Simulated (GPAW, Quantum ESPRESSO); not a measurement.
# TiRu (Pm-3m): the Ti K absorption edge

Do two independent programs agree on the Ti K edge of TiRu (Pm-3m)? The same cell and functional are run with XSpectra and with GPAW.

Method: core-hole supercells, plane-wave PAW LDA (first program; GPAW 26.7.0 follows as the second), in Quantum ESPRESSO 7.5.

**1. Starting point**

Symmetry: Pm-3m, No. 221, cubic system. Conventional cell: a = 3.067 Å, b = 3.067 Å, c = 3.067 Å, α = 90.00°, β = 90.00°, γ = 90.00°. Nearest to Ru lie 8 Ti at 2.66 Å. Nearest to Ti lie 8 Ru at 2.66 Å. Farther neighbours are not listed.

**2. The field without a hole (Quantum ESPRESSO)**

A plain self-consistent run shows whether there is a gap, which decides the set-up of the core-hole run.

The PAW data sets are made with ld1.x, with reconstruction data.

Contents of scf.in:

```
&control
   calculation='scf', prefix='x', pseudo_dir='../pp', outdir='tmp', tprnfor=.true.
/
&system
   ibrav=0, nat=2, ntyp=2, nbnd=14
   ecutwfc=52, ecutrho=400
   occupations='smearing', smearing='mv', degauss=0.015
/
&electrons
   conv_thr=2.0e-08, electron_maxstep=120
   mixing_beta=0.5
/
ATOMIC_SPECIES
Ru 1.0 Ru.lda-spn-kjpaw.UPF
Ti3 1.0 Ti.lda-nx-kjpaw.UPF
CELL_PARAMETERS angstrom
  3.06700000 0.00000000 0.00000000
  0.00000000 3.06700000 0.00000000
  0.00000000 0.00000000 3.06700000
ATOMIC_POSITIONS crystal
Ru   0.00000000 0.00000000 0.00000000
Ti3  0.50000000 0.50000000 0.50000000
K_POINTS automatic
9 9 9 0 0 0
```

On the command line:

```sh
OMP_NUM_THREADS=1 mpirun --oversubscribe --bind-to none -np 4 pw.x -nk 4 -in scf.in > scf.out
```

What it wrote:

```text
     [... banner and references ...]
using ibrav=0 with symmetry is DISCOURAGED, use correct ibrav instead

     G-vector sticks info
     --------------------

     Using Slab Decomposition

     bravais-lattice index     =            0
     lattice parameter (alat)  =       5.7958  a.u.
     unit-cell volume          =     194.6874 (a.u.)^3
     number of atoms/cell      =            2
     number of atomic types    =            2
     number of electrons       =        20.00
     number of Kohn-Sham states=           14
     kinetic-energy cutoff     =      52.0000  Ry
     charge density cutoff     =     400.0000  Ry
     scf convergence threshold =      2.0E-08
     mixing beta               =       0.5000
     number of iterations used =            8  plain     mixing
     Exchange-correlation= SLA  PZ   NOGX NOGC
                           (   1   1   0   0   0   0   0)

     celldm(1)=   5.795790  celldm(2)=   0.000000  celldm(3)=   0.000000
     celldm(4)=   0.000000  celldm(5)=   0.000000  celldm(6)=   0.000000

     crystal axes: (cart. coord. in units of alat)
               a(1) = (   1.000000   0.000000   0.000000 )
               a(2) = (   0.000000   1.000000   0.000000 )
               a(3) = (   0.000000   0.000000   1.000000 )

     reciprocal axes: (cart. coord. in units 2 pi/alat)
               b(1) = (  1.000000  0.000000  0.000000 )
               b(2) = (  0.000000  1.000000  0.000000 )
               b(3) = (  0.000000  0.000000  1.000000 )

     PseudoPot. #1 for Ru:     Pseudo is Projector augmented-wave + core cor, Zval = 16.0

     PseudoPot. #2 for Ti:     Pseudo is Projector augmented-wave + core cor, Zval =  4.0

     atomic species   valence    mass     pseudopotential
     Ru               16.00     1.00000     Ru( 1.00)
     Ti3               4.00     1.00000     Ti( 1.00)

     48 Sym. Ops., with inversion, found

   Cartesian axes

     site n.     atom                  positions (alat units)
         1        Ru     tau(   1) = (   0.0000000   0.0000000   0.0000000  )
         2        Ti3    tau(   2) = (   0.5000000   0.5000000   0.5000000  )

     number of k points=    35  Marzari-Vanderbilt smearing, width (Ry)=  0.0150
                       cart. coord. in units 2pi/alat
        k(    1) = (   0.0000000   0.0000000   0.0000000), wk =   0.0027435
        k(    2) = (   0.0000000   0.0000000   0.1111111), wk =   0.0164609
        k(    3) = (   0.0000000   0.0000000   0.2222222), wk =   0.0164609
        k(    4) = (   0.0000000   0.0000000   0.3333333), wk =   0.0164609
        k(    5) = (   0.0000000   0.0000000   0.4444444), wk =   0.0164609
[...]
k(   33) = (   0.3333333   0.3333333   0.4444444), wk =   0.0658436
        k(   34) = (   0.3333333   0.4444444   0.4444444), wk =   0.0658436
        k(   35) = (   0.4444444   0.4444444   0.4444444), wk =   0.0219479

     Dense  grid:    26193 G-vectors     FFT dimensions: (  40,  40,  40)

     Smooth grid:     9795 G-vectors     FFT dimensions: (  27,  27,  27)

     Initial potential from superposition of free atoms

     starting charge      19.9983, renormalised to      20.0000
     Starting wfcs are   19 randomized atomic wfcs
     Checking if some PAW data can be deallocated...

     per-process dynamical memory:    41.5 Mb

     Self-consistent Calculation

     iteration #  1     ecut=    52.00 Ry     beta= 0.50
     Davidson diagonalization with overlap
     ethr =  1.00E-02,  avg # of iterations =  2.0

     total energy              =    -506.52274555 Ry
     estimated scf accuracy    <       0.32649122 Ry

     iteration #  2     ecut=    52.00 Ry     beta= 0.50
     Davidson diagonalization with overlap
     ethr =  1.63E-03,  avg # of iterations =  4.6

     total energy              =    -506.14044172 Ry
     estimated scf accuracy    <       5.99092613 Ry

     iteration #  3     ecut=    52.00 Ry     beta= 0.50
     Davidson diagonalization with overlap
     ethr =  1.63E-03,  avg # of iterations =  4.1

     total energy              =    -506.70123629 Ry
     estimated scf accuracy    <       0.04776490 Ry

     iteration #  4     ecut=    52.00 Ry     beta= 0.50
     Davidson diagonalization with overlap
     ethr =  2.39E-04,  avg # of iterations =  1.9

     total energy              =    -506.70047419 Ry
     estimated scf accuracy    <       0.02117947 Ry

     iteration #  5     ecut=    52.00 Ry     beta= 0.50
     Davidson diagonalization with overlap
     ethr =  1.06E-04,  avg # of iterations =  1.9

     total energy              =    -506.70254537 Ry
     estimated scf accuracy    <       0.00030393 Ry

[...]
total energy              =    -506.70283074 Ry
[...]
total energy              =    -506.70291885 Ry
[...]
total energy              =    -506.70293278 Ry
[...]
iteration #  9     ecut=    52.00 Ry     beta= 0.50
     Davidson diagonalization with overlap
     ethr =  5.34E-08,  avg # of iterations =  2.2

     total energy              =    -506.70293352 Ry
     estimated scf accuracy    <       0.00000136 Ry

     iteration # 10     ecut=    52.00 Ry     beta= 0.50
     Davidson diagonalization with overlap
     ethr =  6.78E-09,  avg # of iterations =  3.3

     total energy              =    -506.70293375 Ry
     estimated scf accuracy    <       0.00000120 Ry

     iteration # 11     ecut=    52.00 Ry     beta= 0.50
     Davidson diagonalization with overlap
     ethr =  5.98E-09,  avg # of iterations =  1.9

     End of self-consistent calculation

          k = 0.0000 0.0000 0.0000 (  1237 PWs)   bands (ev):

   -56.5892 -26.5773 -26.5773 -26.5773   8.7024  10.9660  10.9660  14.4418
    14.4418  14.4418  17.4209  17.4209  19.1814  19.1814

          k = 0.0000 0.0000 0.1111 (  1245 PWs)   bands (ev):

   -56.5877 -26.5960 -26.5767 -26.5767   8.9552  11.0892  11.1525  14.4039
    14.4039  14.5273  17.1924  17.5034  18.7502  18.7502

          k = 0.0000 0.0000 0.2222 (  1245 PWs)   bands (ev):

   -56.5841 -26.6431 -26.5753 -26.5753   9.6600  11.4427  11.6490  14.3205
    14.3205  14.7675  16.5779  17.7086  17.8805  17.8805

          k = 0.0000 0.0000 0.3333 (  1233 PWs)   bands (ev):

   -56.5799 -26.6963 -26.5738 -26.5738  10.6280  11.9634  12.2677  14.2495
    14.2495  15.1014  15.7704  17.0872  17.0872  17.8895

          k = 0.0000 0.0000 0.4444 (  1230 PWs)   bands (ev):

   -56.5771 -26.7308 -26.5727 -26.5727  11.4272  12.4526  12.7180  14.2208
    14.2208  15.0996  15.3819  16.6262  16.6262  17.8250

[...]
k = 0.3333 0.3333 0.4444 (  1227 PWs)   bands (ev):

   -56.5631 -26.7068 -26.6756 -26.6706  12.0519  12.6118  12.6428  13.6479
    13.6535  14.7525  16.8395  16.9731  18.2131  18.6149

          k = 0.3333 0.4444 0.4444 (  1230 PWs)   bands (ev):

   -56.5609 -26.7056 -26.7053 -26.6722  12.0754  12.5605  12.5730  13.3870
    14.7182  14.7329  16.6244  16.8329  18.4445  18.7243

          k = 0.4444 0.4444 0.4444 (  1241 PWs)   bands (ev):

   -56.5586 -26.7056 -26.7056 -26.7045  12.3617  12.5009  12.5009  14.3822
    14.3822  14.4150  16.5882  16.5882  18.7375  18.7375

     the Fermi energy is    15.8534 ev

!    total energy              =    -506.70293387 Ry
     total all-electron energy =    -10757.440275 Ry
     estimated scf accuracy    <       0.00000001 Ry
     smearing contrib. (-TS)   =       0.00032622 Ry
     internal energy E=F+TS    =    -506.70326009 Ry

     The total energy is F=E-TS. E is the sum of the following terms:
     one-electron contribution =     -62.66832919 Ry
     hartree contribution      =      44.76176010 Ry
     xc contribution           =     -49.00307793 Ry
     ewald contribution        =    -150.86687318 Ry
     one-center paw contrib.   =    -288.92673989 Ry

     convergence has been achieved in  11 iterations

     Forces acting on atoms (cartesian axes, Ry/au):

     atom    1 type  1   force =     0.00000000    0.00000000    0.00000000
     atom    2 type  2   force =     0.00000000    0.00000000    0.00000000

     Total force =     0.000000     Total SCF correction =     0.000000

     XML data file, charge density, pseudopotentials, collected wavefunctions

=------------------------------------------------------------------------------=
   JOB DONE.
=------------------------------------------------------------------------------=
```

Elapsed: 5 s, on 4 MPI ranks of Arm Neoverse V1, shared host; peak memory 0.08 GiB; 20 s of CPU time.

Absorbing atoms carry a label of their own (element plus a letter or digit), as the spectrum program needs them as separate species.

The mesh shows no gap, so the system is treated as a metal and the core electron is put at the Fermi level (neutral cell).

**3. Spectrum without a core hole, Ti atom 2 (Quantum ESPRESSO)**

Without a hole the spectrum is the empty density of states of the right symmetry on the absorber, weighted by matrix elements. It needs only the small cell and serves as the baseline.

The absorber has 8 Ru at 2.66 Å and 6 Ti at 3.07 Å (cube and octahedron, as in bcc, site symmetry m-3m).

Contents of xspectra.in:

```
&input_xspectra
   calculation='xanes_dipole', edge='K'
   prefix='x', outdir='tmp', xiabs=2, xe0=15.8534
   xonly_plot=.false., x_save_file='xanes.sav'
   xniter=3000, xcheck_conv=20, xerror=0.005
   xcoordcrys=.false., xepsilon(1)=1, xepsilon(2)=0, xepsilon(3)=0
/
&plot
   xnepoint=352, xemin=-10, xemax=45, terminator=.true., cut_occ_states=.true.
   xgamma=0.47
/
&pseudos
   filecore='../Ti.wfc'
/
&cut_occ
   cut_desmooth=0.1, cut_stepl=0.05, cut_stepu=0.05, cut_ierror=1e-5
/
8 8 8 0 0 0
```

On the command line:

```sh
OMP_NUM_THREADS=1 mpirun --oversubscribe --bind-to none -np 4 xspectra.x -nk 4 -in xspectra.in > xspectra.out
```

What it wrote:

```text
     [... banner and references ...]
Reading input_file

     calculation: xanes_dipole

     xepsilon  [cartesian coordinates]:   1.000000   0.000000   0.000000

     xonly_plot: FALSE
        => complete calculation: Lanczos + spectrum plot

     filecore (core-wavefunction file): ../Ti.wfc

     main plot parameters:
        cut_occ_states: TRUE
        gamma_mode:  constant
        -> using xgamma [eV]:  0.47
        xemin [eV]: -10.00
        xemax [eV]:  45.00
        xnepoint:  352
        xe0 [eV]:  15.853400 (energy zero read in input file)

[...]
Results of STEP 1 successfully written in x_save_file
     x_save_file name:
     ->  xanes.sav
     x_save_file version:  2

     ... End STEP 1 ...

     ... Begin STEP 2 ...

     The spectrum is calculated using the following parameters:
        xe0 [eV]:   15.8534
        the occupied states are elimintate from the spectrum
        xemin [eV]: -10.00
        xemax [eV]:  45.00
        xnepoint:  352
        constant broadening parameter [eV]:    0.470
        Core level energy [eV]:  -4966.
         (from electron binding energy of neutral atoms in X-ray data booklet)

     Cross-section successfully written in xanes.dat

     ... End STEP 2 ...

                                END JOB XSpectra
```

It took 18 s on 4 MPI ranks; peak memory 0.08 GiB.

The Ti K spectrum, Ti atom 2, no core hole (energy from the energy zero of the input (xe0, at the border of filled and empty states); intensity scaled to a mean of 1 over the first 20 eV; the points at xe0, where the cut of filled states can leave a spike, are interpolated):

| E (eV) | intensity |
| --- | --- |
| -2.0 | 0.04 |
| -1.5 | 0.05 |
| -1.0 | 0.07 |
| -0.5 | 0.11 |
| 0.0 | 0.21 |
| 0.5 | 0.30 |
| 1.0 | 0.36 |
| 1.5 | 0.48 |
| 2.0 | 0.51 |
| 2.5 | 0.41 |
| 3.0 | 0.35 |
| 3.5 | 0.35 |
| 4.0 | 0.42 |
| 4.5 | 0.55 |
| 5.0 | 0.62 |
| 5.5 | 0.61 |
| 6.0 | 0.65 |
| 6.5 | 0.64 |
| 7.0 | 0.70 |
| 7.5 | 0.69 |
| 8.0 | 0.52 |
| 8.5 | 0.49 |
| 9.0 | 0.57 |
| 9.5 | 0.71 |
| 10.0 | 0.72 |
| 10.5 | 0.87 |
| 11.0 | 1.22 |
| 11.5 | 1.26 |
| 12.0 | 1.19 |
| 12.5 | 1.49 |
| 13.0 | 1.64 |
| 13.5 | 1.46 |
| 14.0 | 1.59 |
| 14.5 | 1.64 |
| 15.0 | 1.47 |
| 15.5 | 1.45 |
| 16.0 | 1.41 |
| 16.5 | 1.13 |
| 17.0 | 1.34 |
| 17.5 | 1.74 |
| 18.0 | 1.96 |
| 18.5 | 2.14 |
| 19.0 | 1.72 |
| 19.5 | 1.78 |
| 20.0 | 1.54 |
| 20.5 | 1.23 |
| 21.0 | 1.01 |
| 21.5 | 1.05 |
| 22.0 | 1.01 |
| 22.5 | 0.89 |
| 23.0 | 0.98 |
| 23.5 | 0.89 |
| 24.0 | 0.86 |
| 24.5 | 1.18 |
| 25.0 | 1.40 |
| 25.5 | 1.25 |
| 26.0 | 1.23 |
| 26.5 | 1.14 |
| 27.0 | 1.08 |
| 27.5 | 1.24 |
| 28.0 | 1.31 |
| 28.5 | 1.10 |
| 29.0 | 1.04 |
| 29.5 | 0.99 |
| 30.0 | 0.84 |
| 30.5 | 0.80 |
| 31.0 | 0.95 |
| 31.5 | 1.17 |
| 32.0 | 1.09 |

Main maxima below 30 eV (height): 1.8 eV (0.51), 7.2 eV (0.71), 12.9 eV (1.67), 14.3 eV (1.70), 15.7 eV (1.51), 18.4 eV (2.17), 19.6 eV (1.79) and 24.9 eV (1.41). A K edge sees empty p states. The weak features of the first eV are p character mixed into the empty d bands; the main 4p edge lies above them.

**4. Another broadening**

The final state's lifetime shortens with energy, so measured features broaden above the edge; the saved Lanczos coefficients are redrawn with a width that grows.

Contents of xspectra_plot.in:

```
&input_xspectra
   calculation='xanes_dipole', edge='K'
   prefix='x', outdir='tmp', xiabs=2, xe0=15.8534
   xonly_plot=.true., x_save_file='xanes.sav'
   xniter=3000, xcheck_conv=20, xerror=0.005
   xcoordcrys=.false., xepsilon(1)=1, xepsilon(2)=0, xepsilon(3)=0
/
&plot
   xnepoint=352, xemin=-10, xemax=45, terminator=.true., cut_occ_states=.true.
   gamma_mode='variable', gamma_energy(1)=4, gamma_energy(2)=25, gamma_value(1)=0.47, gamma_value(2)=4
/
&pseudos
   filecore='../Ti.wfc'
/
&cut_occ
   cut_desmooth=0.1, cut_stepl=0.05, cut_stepu=0.05, cut_ierror=1e-5
/
8 8 8 0 0 0
```

On the command line:

```sh
OMP_NUM_THREADS=1 xspectra.x -in xspectra_plot.in > xspectra_plot.out
```

What it wrote:

```text
     [... banner and references ...]
Reading input_file
     -------------------------------------------------------------------------

     calculation: xanes_dipole

     xonly_plot: TRUE
        => only the spectrum plot

     main plot parameters:
        cut_occ_states: TRUE
        gamma_mode:  variable
        -> first, constant up to point ( 4.00, 0.47) [eV]
        -> then, linear up to point (25.00, 4.00) [eV]
        -> finally, constant up to xemax
        xemin [eV]: -10.00
        xemax [eV]:  45.00
        xnepoint:  352
[...]
xemin [eV]: -10.00
        xemax [eV]:  45.00
        xnepoint:  352
        energy-dependent broadening parameter:
         -> first, constant up to point ( 4.00, 0.47) [eV]
         -> then, linear up to point (25.00, 4.00) [eV]
         -> finally, constant up to xemax
        Core level energy [eV]:  -4966.
         (from electron binding energy of neutral atoms in X-ray data booklet)

     Cross-section successfully written in xanes.dat

     -------------------------------------------------------------------------
                                END JOB XSpectra
     -------------------------------------------------------------------------
[key lines of the parts left out:]
Fermi level [eV]:  16.1673
```

Elapsed: 3.9 s, on 1 MPI rank; peak memory 0.06 GiB.

With a Lorentzian half width 0.47 eV up to 4 eV, rising linearly to 4 eV at 25 eV, the maxima are 1.8 eV (0.58), 7.1 eV (0.74) and 17.7 eV (1.52).

**5. Supercell without a hole, the energy reference (Quantum ESPRESSO)**

The photon energy needs a difference of total energies, so the cell and mesh of the coming hole run are first run without a hole.

Contents of scf.in:

```
&control
   calculation='scf', prefix='x', pseudo_dir='../pp', outdir='tmp', tprnfor=.true.
/
&system
   ibrav=0, nat=16, ntyp=2, nbnd=99
   ecutwfc=52, ecutrho=400
   occupations='smearing', smearing='mv', degauss=0.015
/
&electrons
   conv_thr=1.6e-07, electron_maxstep=120
   mixing_beta=0.5
/
ATOMIC_SPECIES
Ru 1.0 Ru.lda-spn-kjpaw.UPF
Ti 1.0 Ti.lda-nx-kjpaw.UPF
CELL_PARAMETERS angstrom
  6.13400000 0.00000000 0.00000000
  0.00000000 6.13400000 0.00000000
  0.00000000 0.00000000 6.13400000
ATOMIC_POSITIONS crystal
Ru   0.00000000 0.00000000 0.00000000
Ru   0.00000000 0.00000000 0.50000000
Ru   0.00000000 0.50000000 0.00000000
Ru   0.50000000 0.00000000 0.00000000
Ru   0.00000000 0.50000000 0.50000000
Ru   0.50000000 0.00000000 0.50000000
Ru   0.50000000 0.50000000 0.00000000
Ru   0.50000000 0.50000000 0.50000000
Ti   0.25000000 0.25000000 0.25000000
Ti   0.25000000 0.25000000 0.75000000
Ti   0.25000000 0.75000000 0.25000000
Ti   0.75000000 0.25000000 0.25000000
Ti   0.25000000 0.75000000 0.75000000
Ti   0.75000000 0.25000000 0.75000000
Ti   0.75000000 0.75000000 0.25000000
Ti   0.75000000 0.75000000 0.75000000
K_POINTS automatic
4 4 4 0 0 0
```

On the command line:

```sh
OMP_NUM_THREADS=1 mpirun --oversubscribe --bind-to none -np 4 pw.x -nk 4 -in scf.in > scf.out
```

What it wrote:

```text
     [... banner and references ...]
[banner, memory and clock lines left out]
Found identity + (  0.0000  0.0000 -0.5000) symmetry
     This is a supercell, fractional translations are disabled
     using ibrav=0 with symmetry is DISCOURAGED, use correct ibrav instead

     G-vector sticks info

     bravais-lattice index     =            0
     lattice parameter (alat)  =      11.5916  a.u.
     unit-cell volume          =    1557.4995 (a.u.)^3
[...]
atom    3 type  1   force =     0.00000000    0.00000000    0.00000000
[...]
atom   15 type  2   force =     0.00000425    0.00000425   -0.00000425
     atom   16 type  2   force =     0.00000425    0.00000425    0.00000425

     Total force =     0.000021     Total SCF correction =     0.000078
     SCF correction compared to forces is large: reduce conv_thr to get better values

     XML data file, charge density, pseudopotentials, collected wavefunctions
[key lines of the parts left out:]
!    total energy              =   -4053.62624893 Ry
the Fermi energy is    16.0407 ev
convergence has been achieved in  16 iterations
```

Elapsed: 2.9 min, on 4 MPI ranks; peak memory 0.42 GiB.

Reference energy: -1170899.487 eV with the cores included.

(Continued in part 2 of 4.)

[Banner, clock and machine lines of the logs are left out without a mark of their own.]

[Logs are printed without paths, hosts, clocks, repeated set-up lines and the standing remarks that a program may print on its own settings, such as how far it seeks lower states.]

[Hosts, paths, dates, database ids (printed as entryN), source tags and the programs' standing remarks are cut or masked in the printed files.]

[Lists of maxima count a maximum above −3 eV only where it reaches 4 % of the highest in the window and stands out from its surroundings by 2 % of it (1.5 % where it reaches 55 %); shoulders and weaker maxima are passed over, and of the rest the first, up to two pre-edge ones and the few strongest are named.]
